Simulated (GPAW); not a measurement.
# Al: what the settings do to the optical spectrum, part 2 of 2

Aim: to see which settings the spectrum of Al depends on, and what each costs.

GPAW 26.7.0; DFT, PBE, plane-wave PAW (GPAW data sets), scalar-relativistic, RPA, optical limit.

So far. Step 2 (Ground state): There are states at the Fermi level within the smearing, so the occupations stay smeared and the carriers get a Drude term.

### 7. Carrier damping, 0.01 eV

The Drude term's damping is changed.

This step: DFT, PBE, plane-wave PAW (GPAW data sets), scalar-relativistic, RPA, optical limit (GPAW 26.7.0).

Input file df.py:

```python
from gpaw.response.df import DielectricFunction

df = DielectricFunction('full.gpw', frequencies={'type': 'nonlinear', 'domega0': 0.03, 'omega2': 8},
                        ecut=80,
                        eta=0.1,
                        nbands=14,
                        rate=0.01,
                        txt='df.txt')
for direction in ['x']:
    df.get_dielectric_function(xc='RPA', direction=direction, filename=f'df_{direction}.csv')
```

Started as:

```sh
> OMP_NUM_THREADS=1 python df.py
```

The log of the run:

```text
Using integrator: PointIntegrator
NonLinearFrequencyDescriptor(from 0.000 to 51.823 eV, 470 points)
Nonperiodic BCs:  [False False False]
Using integrator: PointIntegrator
NonLinearFrequencyDescriptor(from 0.000 to 51.823 eV, 470 points)
Nonperiodic BCs:  [False False False]
Using integrator: PointIntegrator

Calculating chi0 body with:
    Ground state adapter containing:
    Number of spins: 1
    Number of kpoints: 8000
    Number of irreducible kpoints: 256
    Number of completely occupied states: 1
    Number of partially occupied states: 3

[...]
Integral kind: spectral function wings

Calculating drude chi0 with:
    Number of frequency points:470
    Plasma frequency decay rate: 0.01 eV

    Ground state adapter containing:
    Number of spins: 1
    Number of kpoints: 8000
    Number of irreducible kpoints: 256
    Number of completely occupied states: 1
    Number of partially occupied states: 3

Symmetries of q_c:
    Direct symmetries (Uq -> q): 48
    Indirect symmetries (TUq -> q): 0
In total 48 allowed symmetries.

256 groups of equivalent kpoints. 96.8% reduction.

Integral kind: intraband
Plasma frequency:
[[11.01-0.j  0.  -0.j  0.  +0.j]
 [ 0.  -0.j 11.01-0.j  0.  +0.j]
 [ 0.  +0.j  0.  +0.j 11.01-0.j]]
```

It took 6.4 s on 1 thread of Arm Neoverse V1, shared host; peak memory 0.18 GiB.

The Im ε has structure finer than the step of the table below, so its rows give means over 0.5 eV, whole bins alone (the curve runs from 0.305 to 19.9 eV). Peaks (eV: height): base run 1.45: 75.1, 2.24: 36.3; carrier damping, 0.01 eV 0.46: 112, 1.45: 68.0, 2.24: 34.4.

The runs together. Table of Im ε by photon energy; means over each step:

```
photon energy (eV)  base run  carrier damping, 0.01 eV
               1.0      46.8                      22.6
               1.5      45.1                      38.4
               2.0      19.4                      16.6
               2.5      14.2                      12.7
               3.0      3.31                      2.49
               3.5      4.05                      3.54
               4.0      3.15                      2.80
               4.5     0.887                     0.646
               5.0     0.901                     0.725
               5.5      1.45                      1.32
               6.0     0.375                     0.273
               6.5     0.334                     0.254
               7.0     0.651                     0.588
               7.5     0.218                     0.166
               8.0     0.159                     0.116
               8.5     0.282                     0.246
               9.0     0.146                     0.116
               9.5     0.115                    0.0894
              10.0     0.114                    0.0919
              10.5     0.134                     0.115
              11.0    0.0747                    0.0583
              11.5    0.0575                    0.0432
              12.0     0.100                    0.0874
              12.5    0.0513                    0.0401
              13.0    0.0434                    0.0334
              13.5    0.0598                    0.0509
              14.0    0.0486                    0.0407
              14.5    0.0315                    0.0243
              15.0    0.0353                    0.0289
              15.5    0.0433                    0.0374
              16.0    0.0244                    0.0190
              16.5    0.0308                    0.0259
              17.0    0.0430                    0.0385
              17.5    0.0249                    0.0209
              18.0    0.0199                    0.0161
              18.5    0.0244                    0.0210
              19.0    0.0205                    0.0174
              19.5    0.0212                    0.0183
```

The centre of weight of the strongest loss peak stays at 14.2 eV, at about the same cost with the bands' step included (this step alone took 6.4 s, against 6.4 s).

### 8. Local-field cutoff, 100 eV

Local fields come from the short-wavelength part of the response; the cutoff sets how many plane waves describe it.

Input file df.py:

```python
from gpaw.response.df import DielectricFunction

df = DielectricFunction('full.gpw', frequencies={'type': 'nonlinear', 'domega0': 0.03, 'omega2': 8},
                        ecut=100,
                        eta=0.1,
                        nbands=14,
                        rate=0.1,
                        txt='df.txt')
for direction in ['x']:
    df.get_dielectric_function(xc='RPA', direction=direction, filename=f'df_{direction}.csv')
```

Started as:

```sh
> OMP_NUM_THREADS=1 python df.py
```

The log of the run:

```text
Using integrator: PointIntegrator
NonLinearFrequencyDescriptor(from 0.000 to 51.823 eV, 470 points)
Nonperiodic BCs:  [False False False]
Using integrator: PointIntegrator
NonLinearFrequencyDescriptor(from 0.000 to 51.823 eV, 470 points)
Nonperiodic BCs:  [False False False]
Using integrator: PointIntegrator

Calculating chi0 body with:
    Ground state adapter containing:
    Number of spins: 1
    Number of kpoints: 8000
    Number of irreducible kpoints: 256
    Number of completely occupied states: 1
    Number of partially occupied states: 3

[...]
Integral kind: spectral function wings

Calculating drude chi0 with:
    Number of frequency points:470
    Plasma frequency decay rate: 0.1 eV

    Ground state adapter containing:
    Number of spins: 1
    Number of kpoints: 8000
    Number of irreducible kpoints: 256
    Number of completely occupied states: 1
    Number of partially occupied states: 3

Symmetries of q_c:
    Direct symmetries (Uq -> q): 48
    Indirect symmetries (TUq -> q): 0
In total 48 allowed symmetries.

256 groups of equivalent kpoints. 96.8% reduction.

Integral kind: intraband
Plasma frequency:
[[11.01-0.j  0.  -0.j  0.  +0.j]
 [ 0.  -0.j 11.01-0.j  0.  +0.j]
 [ 0.  +0.j  0.  +0.j 11.01-0.j]]
```

The job ended after 6.3 s (1 thread; peak memory 0.18 GiB).

The Im ε has structure finer than the step of the table below, so its rows give means over 1 eV, whole bins alone (the curve runs from 0.305 to 19.9 eV). Peaks (eV: height): base run 1.5: 75.1, 2.2: 36.3; local-field cutoff, 100 eV 1.5: 75.1, 2.2: 36.3.

The runs together. The Im ε by photon energy; means over each step:

```
photon energy (eV)  base run  local-field cutoff, 100 eV
                 1      78.9                        78.9
                 2      23.0                        23.0
                 3      4.08                        4.08
                 4      3.15                        3.15
                 5      1.18                        1.18
                 6     0.453                       0.453
                 7     0.479                       0.479
                 8     0.180                       0.180
                 9     0.191                       0.191
                10     0.124                       0.124
                11    0.0768                      0.0768
                12    0.0789                      0.0789
                13    0.0457                      0.0457
```

The centre of weight of the strongest loss peak stays at 14.2 eV, at about the same cost with the bands' step included (this step alone took 6.3 s, against 6.4 s).

### 9. Results

| Quantity | Value |
| --- | --- |
| centre of weight of the strongest loss peak in the window, first axis | 14.2 eV |

**Reading.** The centre of weight of the loss peak changes by under 1 % in “carrier damping, 0.01 eV” and “local-field cutoff, 100 eV”. The carriers' damping of 0.1 eV is typed, not computed; it shapes the response at the lowest energies. GPAW's carrier term has the form −ωp²/(ω + i·rate)², which damps like twice the rate and fails at low energy, so the curves leave the lowest energies out. In the base run the sum runs over mesh points 0.13 Å⁻¹ apart with no interpolation, so peaks are partly noise of the mesh, and the Drude plasma energy, a sum over the Fermi surface, isn't converged.

[Machine, clock and banner lines and Python warnings are left out of the logs.]

[Logs are printed without paths, hosts, clocks, repeated set-up lines and the standing remarks that a program may print on its own settings, such as how far it seeks lower states.]

[Hosts, paths, dates, database ids (printed as entryN), source tags and the programs' standing remarks are cut or masked in the printed files.]
